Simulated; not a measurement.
# F_Br in CsBr (Pm-3m), charge +1

Wanted: the geometry of F_Br at charge +1 in CsBr (Pm-3m), and the states that it brings. We take a cell of 54 host atoms with 1 Br taken out and 1 F put in.

Main program and level: unnamed code; plane-wave PAW DFT, PBEsol; relaxation and single points of a defect supercell at fixed charge in a uniform background.

### Step 1. The starting structure

The cell holds 54 atoms: 27 Cs, 26 Br and 1 F. Its edges and angles: a = 12.728 Å, b = 12.728 Å, c = 12.728 Å, α = 90.0°, β = 90.0°, γ = 90.0°. It derives from CsBr (space group Pm-3m). Nearest the centre at fractional (0.500, 0.500, 0.500): F28 at 0.00 Å, Cs53 at 3.67 Å, Cs35 at 3.67 Å, Cs51 at 3.67 Å, Cs47 at 3.67 Å, Cs29 at 3.67 Å, Cs33 at 3.67 Å, Cs45 at 3.67 Å. The cell carries charge +1.

Coordinates:

```xyz
54
Lattice="12.7279 0.0000 0.0000 0.0000 12.7279 0.0000 0.0000 0.0000 12.7279" Properties=species:S:1:pos:R:3 pbc="T T T"
Cs    0.0000    0.0000    0.0000
Br    2.1213    2.1213    2.1213
Cs    0.0000    0.0000    4.2426
Br    2.1213    2.1213    6.3640
Cs    0.0000    0.0000    8.4853
Br    2.1213    2.1213   10.6066
Cs    0.0000    4.2426    0.0000
Br    2.1213    6.3640    2.1213
Cs    0.0000    4.2426    4.2426
Br    2.1213    6.3640    6.3640
Cs    0.0000    4.2426    8.4853
Br    2.1213    6.3640   10.6066
Cs    0.0000    8.4853    0.0000
Br    2.1213   10.6066    2.1213
Cs    0.0000    8.4853    4.2426
Br    2.1213   10.6066    6.3640
Cs    0.0000    8.4853    8.4853
Br    2.1213   10.6066   10.6066
Cs    4.2426    0.0000    0.0000
Br    6.3640    2.1213    2.1213
Cs    4.2426    0.0000    4.2426
Br    6.3640    2.1213    6.3640
Cs    4.2426    0.0000    8.4853
Br    6.3640    2.1213   10.6066
Cs    4.2426    4.2426    0.0000
Br    6.3640    6.3640    2.1213
Cs    4.2426    4.2426    4.2426
F     6.3640    6.3640    6.3640
Cs    4.2426    4.2426    8.4853
Br    6.3640    6.3640   10.6066
Cs    4.2426    8.4853    0.0000
Br    6.3640   10.6066    2.1213
Cs    4.2426    8.4853    4.2426
Br    6.3640   10.6066    6.3640
Cs    4.2426    8.4853    8.4853
Br    6.3640   10.6066   10.6066
Cs    8.4853    0.0000    0.0000
Br   10.6066    2.1213    2.1213
Cs    8.4853    0.0000    4.2426
Br   10.6066    2.1213    6.3640
Cs    8.4853    0.0000    8.4853
Br   10.6066    2.1213   10.6066
Cs    8.4853    4.2426    0.0000
Br   10.6066    6.3640    2.1213
Cs    8.4853    4.2426    4.2426
Br   10.6066    6.3640    6.3640
Cs    8.4853    4.2426    8.4853
Br   10.6066    6.3640   10.6066
Cs    8.4853    8.4853    0.0000
Br   10.6066   10.6066    2.1213
Cs    8.4853    8.4853    4.2426
Br   10.6066   10.6066    6.3640
Cs    8.4853    8.4853    8.4853
Br   10.6066   10.6066   10.6066
```

The host's dielectric constants go in as inputs: 2.98 for the electrons alone, 12.13 with the ions, from a response run on this crystal (DFPT, PBEsol) at that run's own cell.

The cell's shortest repeat is 12.7 Å.

The total moment is held at 1 μB.

### Step 2. Relaxing the atoms, PBEsol

Each atom starts 0.05 Å or so off its site in a random direction: a symmetric start keeps its symmetry, and would miss off-centre moves and Jahn–Teller distortions. Forces are taken at one point at (¼, ¼, ¼). The cell holds 1 electron fewer than the neutral one, with a uniform background that keeps it neutral on the whole. The electron count is odd, so at least one spin is unpaired; this run locks the moment at 1 μB.

qp1_M1.relax/input.yaml reads:

```yaml
crystal:
  lattice:
    - [4.24264393, 0.0, 0.0]
    - [0.0, 4.24264393, 0.0]
    - [0.0, 0.0, 4.24264393]
  atoms:
    - { symbol: Cs, position: [0.0, 0.0, 0.0] }
    - { symbol: Br, position: [0.5, 0.5, 0.5] }
  supercell: [3, 3, 3]
  defects: [{ substitution: { at: 27, symbol: F } }]
total_charge: 1
basis:
  ecutwfc: 420
  xc_grid: 2
hamiltonian:
  xc: pbesol
  pseudopotentials: { kind: paw, paw: { folder: soft_1 }, xc_functional: pbe }
kpoints:
  mp_grid: { grid: [1, 1, 1], shift: [0.25, 0.25, 0.25] }
magnetization:
  spin_polarized: true
  initial_magnetization: 1
  spin_locking: { lock_magnetization: hard }
scf:
  occupations: { method: fixed }
  max_iter: 100
output:
  forces: true
  charged_corrections: { epsilon: 2.98, static_epsilon: 12.13 }
relax:
  f_tol: 0.02
  max_steps: 80
  random_displacement: { amplitude: 0.05, seed: 8109 }
checkpoint:
  write: "../qp1_M1.relax.run"
  compress: false
  write_wavefunctions: true
  write_every: 100000
```

Run with:

```sh
dft run input.yaml --threads 4 --pin off --max-ram 15073MiB --backend cpu --events-out ev --progress --plain --runs-dir out
```

Numbers of over 12 decimals in the logs are rounded to 6 here.

The program printed:

```text
[... repeated set-up lines and file paths are left out, and long positions are rounded to six places ...]
Engine: dft, aarch64-unknown-linux-gnu
Pseudopotentials: kind: paw
Pseudopotential: Cs, paw, valence charge 9, recommended cutoff 420 eV (normal), soft_1/Cs.paw
Pseudopotential: Br, paw, valence charge 7, recommended cutoff 420 eV (normal), soft_1/Br.paw
Pseudopotential: F, paw, valence charge 7, recommended cutoff 420 eV (normal), soft_1/F.paw
Functional definition: PBEsol
  exchange = pbesol_x
  correlation = pbesol_c
Crystal: 54 atoms, lattice volume = 2061.928 Å³
Basis set: ecut = 420 eV, 40339 PW (Γ), exchange–correlation on 180×180×180 points (8 copies of the dense FFT grid, shifted against one another)
Bands: 270, of which v1, the nominal top of the filled ones, is band 216 counted from 1 (215 counted from 0)
Symmetry: 1 space group operations
k-points: 1
Non-local potential: Cs, projectors of the file, l = 0: 3, l = 1: 2, l = 2: 2, l = 3: 2
Non-local potential: Br, projectors of the file, l = 0: 2, l = 1: 2, l = 2: 2
Non-local potential: F, projectors of the file, l = 0: 2, l = 1: 2, l = 2: 1
PAW form: soft (Blöchl's): semilocal exchange-correlation on the pseudo side does not see the compensation charge
PAW frozen core: Cs, regenerated for the run's functional, and the local potential with it (the file was generated under x = pbe(κ = 0.804, μ = 0.219515), c = pbe(β = 0.066725))
PAW frozen core: Br, regenerated for the run's functional, and the local potential with it (the file was generated under x = pbe(κ = 0.804, μ = 0.219515), c = pbe(β = 0.066725))
PAW frozen core: F, regenerated for the run's functional, and the local potential with it (the file was generated under x = pbe(κ = 0.804, μ = 0.219515), c = pbe(β = 0.066725))
PAW one-centre angular grid: Cs, 194 points (default); XC on 64 Gauss nodes
PAW one-centre angular grid: Br, 110 points (default); XC on 64 Gauss nodes
PAW one-centre angular grid: F, 110 points (default); XC on 64 Gauss nodes
Initial density: superposition of atomic densities (chi_scale 0.1, normalization cell, long waves kept (reshape's long-wave potential 0.23 eV rms))
Starting moments: Σ|m| = 1 μB on 54 of 54 sites
Initial wavefunctions: pseudopotential atomic-orbital guess
Functional: x = pbesol(κ = 0.804, μ = 0.123457), c = pbesol(β = 0.046)
SCF iter   1: F=—  HF=-222918.293916 eV  |F-HF|=—  |Δ(HF+E_count)|=         —  Δρ=5.32e-2 (↑5.32e-2 ↓5.29e-2)  dr2=4.39e2  dr2_m=2.37e-3  M=1.000 μB ∫|m|=1.001 μB  β_m=0.30  ethr=3.10e-3  ⟨swp⟩=24.0  Hψ=4819  notcnv=0  defer=100
preconditioner: auto → Resta (q_TF=auto, 2.102 Å⁻¹)  ε∞=3.2  [insulator: Δε(μ)=0.109 eV  Ē_g=9.952 eV  n_scr=340 (ndim 8)  ℏωp=14.7 eV  f_vac=0.001  ε∞_Penn≈3.2]
[...]
Absolute magnetization: 1.0318 μB (∫|ρ↑−ρ↓|, with the PAW one-centre terms)
Spin contamination: 0.0002 ħ² per cell (⟨S²⟩ above its minimum at these occupations)
Per-site moments (μB) at R_I (Å): [(0.0010274, 1.516093), (0.035128, 1.493511), (0.00119221, 1.506159), [... 51 left out ...]
Free energy (F): -222866.550039 eV
Harris-Foulkes:  -222866.550039 eV  (|F-HF|=2.68e-9)
Internal energy: -222866.550039 eV  (E = F + TS)
E sigma→0 (E₀):  -222866.550039 eV
Fermi energy:    3.086190 (↑ 3.055967, ↓ 3.086190) eV
--- Per-component energies (eV) ---
  E_band       = -1512.678322
  E_kinetic    = 7526.724418
  E_local      = -10802.856445  (includes V_loc(G=0)·N_el)
  E_nonlocal   = 2077.061436
  E_hartree    = 3395.289523
  E_xc         = -9970.182549
  E_vxc        = -6670.105281  (∫ρ·V_xc dr)
  E_paw        = -193574.254246  (= ΣΔE_a)
  E_vpaw       = -434.081312  (= ΣTr[D̂ρ^β])
  E_aug_tail   = 0.000563  (compensation charges beyond the density's cutoff)
  E_ewald      = -21524.666654
  E_core_change = 6.333914  (= ΣΔE_core)
  E_smearing   = -0.000000  (= −TS)
  E_closure    = 0.000000  (closes the sum)
  E_deformation_potential = 11.696541  (in the stress; not in F)
  Σ components = -222866.550039   (vs F -222866.550039, Δ=0.00e0)
--- Forces (eV/Å), atoms counted from 1 ---
  atom   1  Cs     0.00647769    -0.00242574    -0.02374540
  atom   2  Br    -0.04923728     0.02505779    -0.02120797
  [... 24 atoms left out ...]
  atom  27  Cs     0.03492358     0.06269052     0.07940134
  atom  28  F      0.02956735     0.00713491    -0.01756000
  atom  29  Cs     0.07038543     0.07317237    -0.04131245
  [... 3 atoms left out ...]
  atom  33  Cs     0.08130394    -0.05076202     0.06102881
  atom  34  Br    -0.03444928    -0.03865057    -0.00096870
  atom  35  Cs     0.07099734    -0.05914195    -0.04094868
  [... 9 atoms left out ...]
  atom  45  Cs    -0.01753384     0.08205120     0.06519132
  [... 1 atom left out ...]
  atom  47  Cs    -0.04284495     0.02817461    -0.06986098
  [... 3 atoms left out ...]
  atom  51  Cs    -0.05302701    -0.06185861     0.07060923
  [... 1 atom left out ...]
  atom  53  Cs    -0.05304547    -0.05831989    -0.03604735
  [... 1 atom left out ...]
  max |Σ_I F_I| component: 3.57e-6 eV/Å
--- Charged-cell corrections in eV (Makov–Payne, q = +1.000 e, ε = 12.130) ---
  F (periodic)     = -222866.550039  (uncorrected; the corrections below are reported, never added to it)
  E_corr1          = +0.132315  (monopole, q²α_M/2εL)
  F Makov-Payne    = -222866.417724  (F + E_corr1; no measured alignment; for a localised charge, not one spread in a band: unchecked)
  no potential alignment in this run, which stands beside a crystal: run the host's input off dft write-host-input, and read the two finished runs by dft place-levels (neither reads a slab, a wire or a sheet, whose cell leaves a vacuum)
--- Band table (eV) ---
  k-point 0 ↑: bands = ["-16.5165", "-16.4891", "-16.4828", "-16.4810", [... 262 left out ...] "10.1337", "10.1520", "10.1563", "10.1678"]
  k-point 0 ↓: bands = ["-16.5156", "-16.4883", "-16.4821", "-16.4803", [... 262 left out ...] "10.1306", "10.1398", "10.1572", "10.1630"]
End of that report.
Error: did not converge after 100 iterations: dr2 = 1.32e-2 (threshold 4.21e-7), under the density mixer `msr1`, which `scf.mixing.algorithm: auto` chose by the deck's other keys (type `scf.mixing.algorithm: msr1` to keep it); [...]
[key lines of the parts left out:]
Magnetization: 1.0000 μB (216.0000 up, 215.0000 down)
```

It took 14 min on 4 threads of Arm Neoverse V1, shared host; peak memory 4.8 GiB.

The run stopped without converging, so none of its numbers is a property of the system.

The program's message: “Error: did not converge after 100 iterations: dr2 = 1.32e-2 (threshold 4.21e-7), under the density mixer `msr1`, which `scf.mixing.algorithm: auto` chose by the deck's other keys (type `scf.mixing.alg …”

### Step 3. Relaxing the atoms

Random displacements of about 0.05 Å break the site symmetry at the start, so that the relaxation can reach a distorted minimum if there is one. Forces are taken at one point at (¼, ¼, ¼). The cell holds 1 electron fewer than the neutral one, with a uniform background that keeps it neutral on the whole. The electron count is odd, so at least one spin is unpaired; this run locks the moment at 1 μB.

Run again with a Fermi–Dirac width of 0.01 eV in place of fixed occupations.

qp1_M1.relax_smeared/input.yaml, as its differences from qp1_M1.relax/input.yaml of step 2:

```diff
@@ -24,3 +24,3 @@
 scf:
-  occupations: { method: fixed }
+  occupations: { method: fermi_dirac, width: 0.01 }
   max_iter: 100
@@ -34,3 +34,3 @@
 checkpoint:
-  write: "../qp1_M1.relax.run"
+  write: "../qp1_M1.relax_smeared.run"
   compress: false
```

The program printed:

```text
[...]
Crystal: 54 atoms, lattice volume = 2061.928 Å³
Basis set: ecut = 420 eV, 40339 PW (Γ), exchange–correlation on 180×180×180 points (8 copies of the dense FFT grid, shifted against one another)
Bands: 270, of which v1, the nominal top of the filled ones, is band 216 counted from 1 (215 counted from 0)
Symmetry: 1 space group operations
k-points: 1
[...]
Starting moments: Σ|m| = 1 μB on 54 of 54 sites
[...]
SCF iter   1: F=—  HF=-222918.307486 eV  |F-HF|=—  |Δ(HF+E_count)|=         —  Δρ=5.32e-2 (↑5.32e-2 ↓5.29e-2)  dr2=4.39e2  dr2_m=2.37e-3  M=1.000 μB ∫|m|=1.001 μB  β_m=0.30  ethr=3.10e-3  ⟨swp⟩=12.0  Hψ=3137  notcnv=0
[...]
SCF iter  24: F=-222866.444607 eV  HF=-222866.444609 eV  |F-HF|=1.56e-6  |Δ(HF+E_count)|=   3.61e-6  Δρ=7.01e-6 (↑7.69e-7 ↓7.01e-6)  dr2=1.72e-6  dr2_m=2.37e-7  M=1.000 μB ∫|m|=1.030 μB  ethr=2.32e-9  ⟨swp⟩=3.0  Hψ=1375  notcnv=0
SCF 1 converged in 24 iterations: F = -222866.444607 eV  dr2 = 1.72e-6
[...]
relax step   1: F+E_penalty+E_count = -222866.44460717 eV  Δ(F+E_penalty+E_count) = +0.000e0 eV  max|allowed force component| = 1.433e-1 eV/Å  Δτ_max = 0.0000 Å  (24 SCF iters, dr2 threshold 1.00e-5 eV, accepted)
[... the SCF cycles and remarks between the steps are left out from here to the last step ...]
relax step   2: F+E_penalty+E_count = -222866.56416984 eV  Δ(F+E_penalty+E_count) = -1.196e-1 eV  max|allowed force component| = 8.170e-2 eV/Å  Δτ_max = 0.0748 Å  (14 SCF iters, dr2 threshold 1.28e-6 eV, accepted)
relax step   3: F+E_penalty+E_count = -222866.62767104 eV  Δ(F+E_penalty+E_count) = -6.350e-2 eV  max|allowed force component| = 1.661e-2 eV/Å  Δτ_max = 0.1013 Å  (10 SCF iters, dr2 threshold 4.17e-7 eV, accepted)
relax step   4: F+E_penalty+E_count = -222866.62767108 eV  Δ(F+E_penalty+E_count) = -4.677e-8 eV  max|allowed force component| = 1.657e-2 eV/Å  Δτ_max = 0.0000 Å  (3 SCF iters, accepted)
relax step   5: F+E_penalty+E_count = -222866.62975396 eV  Δ(F+E_penalty+E_count) = -2.083e-3 eV  max|allowed force component| = 3.550e-3 eV/Å  Δτ_max = 0.0247 Å  (9 SCF iters, accepted)
relax step   6: F+E_penalty+E_count = -222866.62982200 eV  Δ(F+E_penalty+E_count) = -6.804e-5 eV  max|allowed force component| = 4.912e-3 eV/Å  Δτ_max = 0.0036 Å  (7 SCF iters, accepted)
relax step   7: F+E_penalty+E_count = -222866.62996655 eV  Δ(F+E_penalty+E_count) = -1.446e-4 eV  max|allowed force component| = 1.078e-2 eV/Å  Δτ_max = 0.0136 Å  (7 SCF iters, accepted)
relax step   8: F+E_penalty+E_count = -222866.63052594 eV  Δ(F+E_penalty+E_count) = -5.594e-4 eV  max|allowed force component| = 2.257e-2 eV/Å  Δτ_max = 0.0253 Å  (8 SCF iters, accepted)
relax step   9: F+E_penalty+E_count = -222866.63288694 eV  Δ(F+E_penalty+E_count) = -2.361e-3 eV  max|allowed force component| = 4.608e-2 eV/Å  Δτ_max = 0.0528 Å  (9 SCF iters, dr2 threshold 5.10e-7 eV, accepted)
relax step  10: F+E_penalty+E_count = -222866.64255345 eV  Δ(F+E_penalty+E_count) = -9.667e-3 eV  max|allowed force component| = 9.007e-2 eV/Å  Δτ_max = 0.1075 Å  (11 SCF iters, dr2 threshold 2.12e-6 eV, accepted)
relax step  11: F+E_penalty+E_count = -222866.68008792 eV  Δ(F+E_penalty+E_count) = -3.753e-2 eV  max|allowed force component| = 1.522e-1 eV/Å  Δτ_max = 0.1948 Å  (14 SCF iters, dr2 threshold 8.11e-6 eV, accepted)
relax step  12: F+E_penalty+E_count = -222866.72456400 eV  Δ(F+E_penalty+E_count) = -4.448e-2 eV  max|allowed force component| = 1.345e-1 eV/Å  Δτ_max = 0.1981 Å  (11 SCF iters, dr2 threshold 2.32e-5 eV, accepted)
relax step  13: F+E_penalty+E_count = -222866.76208358 eV  Δ(F+E_penalty+E_count) = -3.752e-2 eV  max|allowed force component| = 8.483e-2 eV/Å  Δτ_max = 0.1952 Å  (13 SCF iters, dr2 threshold 1.41e-5 eV, accepted)
relax step  14: F+E_penalty+E_count = -222866.79483237 eV  Δ(F+E_penalty+E_count) = -3.275e-2 eV  max|allowed force component| = 5.744e-2 eV/Å  Δτ_max = 0.1968 Å  (16 SCF iters, dr2 threshold 2.86e-6 eV, accepted)
relax step  15: F+E_penalty+E_count = -222866.81289972 eV  Δ(F+E_penalty+E_count) = -1.807e-2 eV  max|allowed force component| = 2.794e-2 eV/Å  Δτ_max = 0.2000 Å  (18 SCF iters, dr2 threshold 1.31e-6 eV, accepted)
relax step  16: F+E_penalty+E_count = -222866.81478295 eV  Δ(F+E_penalty+E_count) = -1.883e-3 eV  max|allowed force component| = 4.769e-2 eV/Å  Δτ_max = 0.0968 Å  (19 SCF iters, accepted)
relax step  17: F+E_penalty+E_count = -222866.81613153 eV  Δ(F+E_penalty+E_count) = -1.349e-3 eV  max|allowed force component| = 7.941e-3 eV/Å  Δτ_max = 0.0390 Å  (15 SCF iters, dr2 threshold 5.38e-7 eV, accepted)
[...]
SCF iter   2: F=-222866.816132 eV  HF=-222866.816132 eV  |F-HF|=8.73e-10  |Δ(HF+E_count)|=  3.49e-10  Δρ=2.51e-7 (↑1.14e-7 ↓2.51e-7)  dr2=4.05e-9  dr2_m=1.87e-10  M=1.000 μB ∫|m|=1.028 μB  ethr=2.33e-12  ⟨swp⟩=2.0  Hψ=919  notcnv=0
SCF 18 converged in 2 iterations: F = -222866.816132 eV  dr2 = 4.05e-9
relax step  18: F+E_penalty+E_count = -222866.81613153 eV  Δ(F+E_penalty+E_count) = -4.540e-9 eV  max|allowed force component| = 7.966e-3 eV/Å  Δτ_max = 0.0000 Å  (2 SCF iters, accepted)
NSCF: frozen V_eff on 1 k-points
the band table was solved once a step of the walk had ended and its energy, with any forces and stress, was formed, with the checks that follow a solve (2555 applications of the Hamiltonian). They found nothing against the state; [...]
SCF converged after 2 iterations
Magnetization: 1.0000 μB (216.0000 up, 215.0000 down)
Absolute magnetization: 1.0214 μB (∫|ρ↑−ρ↓|, with the PAW one-centre terms)
[...]
Per-site moments (μB) at R_I (Å): [(0.000961638, 1.512988), (0.021043, 1.478752), (0.000971943, 1.513518), [... 51 left out ...]
Free energy (F): -222866.816132 eV
[...]
Internal energy: -222866.798742 eV  (E = F + TS)
E sigma→0 (E₀):  -222866.807437 eV
Entropy (-TS):   -0.017390 eV (-0.322 meV/atom)
Fermi energy:    3.099743 (↑ 5.568690, ↓ 3.098842) eV
[...]
--- Forces (eV/Å), atoms counted from 1 ---
  atom   1  Cs    -0.00130599    -0.00023164     0.00035791
  atom   2  Br     0.00080634     0.00069587     0.00056052
  [... 24 atoms left out ...]
  atom  27  Cs    -0.00068359    -0.00213650    -0.00338382
  atom  28  F     -0.00658132     0.00028354    -0.00239569
  atom  29  Cs    -0.00003756    -0.00296134     0.00273969
  [... 3 atoms left out ...]
  atom  33  Cs    -0.00084804     0.00232088    -0.00309103
  atom  34  Br    -0.00055269    -0.00215849     0.00003468
  atom  35  Cs     0.00000690     0.00302198     0.00242572
  [... 9 atoms left out ...]
  atom  45  Cs     0.00249477    -0.00253641    -0.00221277
  [... 1 atom left out ...]
  atom  47  Cs     0.00326582    -0.00285048     0.00432910
  [... 3 atoms left out ...]
  atom  51  Cs     0.00272067     0.00235876    -0.00270321
  [... 1 atom left out ...]
  atom  53  Cs     0.00267348     0.00230923     0.00460299
  [... 1 atom left out ...]
  max |Σ_I F_I| component: 1.36e-5 eV/Å
--- Charged-cell corrections in eV (Makov–Payne, q = +1.000 e, ε = 12.130) ---
[...]
E_corr1          = +0.132315  (monopole, q²α_M/2εL)
[...]
--- Band table (eV) ---
[...]
--- Relaxed structure (18 steps of the walk, 18 accepted, 0 SCFs on fresh bases) ---
  F+E_penalty+E_count = -222866.81613153 eV   max|allowed force component| = 7.966e-3 eV/Å
  atoms:
    - { symbol: Cs, position: [-0.003296, 9.490395555981873e-5, -0.000231] }
    - { symbol: Br, position: [0.165106, 0.165869, 0.165561] }
    [... 24 atoms left out ...]
    - { symbol: Cs, position: [0.328269, 0.328183, 0.327920] }
    - { symbol: F, position: [0.596205, 0.500305, 0.500106] }
    - { symbol: Cs, position: [0.328038, 0.328115, 0.671691] }
    [... 3 atoms left out ...]
    - { symbol: Cs, position: [0.328108, 0.672052, 0.327772] }
    - { symbol: Br, position: [0.494437, 0.829139, 0.499685] }
    - { symbol: Cs, position: [0.328172, 0.672070, 0.671780] }
    [... 9 atoms left out ...]
    - { symbol: Cs, position: [0.663305, 0.344940, 0.344566] }
    [... 1 atom left out ...]
    - { symbol: Cs, position: [0.662996, 0.345137, 0.654784] }
    [... 3 atoms left out ...]
    - { symbol: Cs, position: [0.663033, 0.655220, 0.344773] }
    [... 1 atom left out ...]
    - { symbol: Cs, position: [0.663197, 0.655650, 0.655199] }
    [... 1 atom left out ...]
```

Wall time 22 min (4 threads); peak memory 5.5 GiB; 88 min of CPU time.

Relaxation path:

| step | energy less that of the first step (eV) | largest force component (eV/Å) |
| --- | --- | --- |
| 1 | 0.0000 | 0.1433 |
| 2 | -0.1196 | 0.0817 |
| 3 | -0.1831 | 0.0166 |
| 4 | -0.1831 | 0.0166 |
| 5 | -0.1851 | 0.0036 |
| 6 | -0.1852 | 0.0049 |
| 7 | -0.1854 | 0.0108 |
| 8 | -0.1859 | 0.0226 |
| 9 | -0.1883 | 0.0461 |
| 10 | -0.1979 | 0.0901 |
| 11 | -0.2355 | 0.1522 |
| 12 | -0.2800 | 0.1345 |
| 13 | -0.3175 | 0.0848 |
| 14 | -0.3502 | 0.0574 |
| 15 | -0.3683 | 0.0279 |
| 16 | -0.3702 | 0.0477 |
| 17 | -0.3715 | 0.0079 |
| 18 | -0.3715 | 0.0080 |

The atoms that moved most (Å, from the sites as typed, ahead of the random displacement, the mean shift of all atoms taken out):

| atom | dx | dy | dz | length |
| --- | --- | --- | --- | --- |
| F28 | 1.225 | 0.002 | 0.004 | 1.225 |
| Br46 | 0.298 | 0.001 | 0.000 | 0.298 |
| Cs47 | -0.046 | 0.149 | -0.148 | 0.215 |
| Cs51 | -0.046 | -0.147 | 0.148 | 0.214 |
| Cs45 | -0.042 | 0.146 | 0.146 | 0.211 |
| Cs53 | -0.044 | -0.142 | -0.143 | 0.206 |
| Br10 | 0.159 | -0.002 | -0.003 | 0.159 |
| Cs29 | -0.067 | -0.068 | 0.067 | 0.116 |

The largest force component ends at 0.0080 eV/Å, within the tolerance of 0.02 eV/Å. The energy fell by 0.37 eV, counted from the randomly displaced start.

Neighbours of F28 at the end:

| atom | distance (Å) |
| --- | --- |
| Cs47 | 2.915 |
| Cs51 | 2.919 |
| Cs53 | 2.921 |
| Cs45 | 2.926 |
| Br46 | 3.315 |
| Br30 | 4.380 |
| Br34 | 4.381 |
| Br22 | 4.386 |
| Br26 | 4.387 |

(Part 1 of 2 ends here.)

[Logs are printed without paths, hosts, clocks, repeated set-up lines and the standing remarks that a program may print on its own settings, such as how far it seeks lower states.]

[Hosts, paths, dates, database ids (printed as entryN), source tags and the programs' standing remarks are cut or masked in the printed files.]

[A defect's name tells the site on which it was built; relaxed atoms can leave that site.]

[For some hosts the program warned that the k-mesh of the response run may be too coarse for force constants and the static dielectric constant; such warnings are not shown here.]
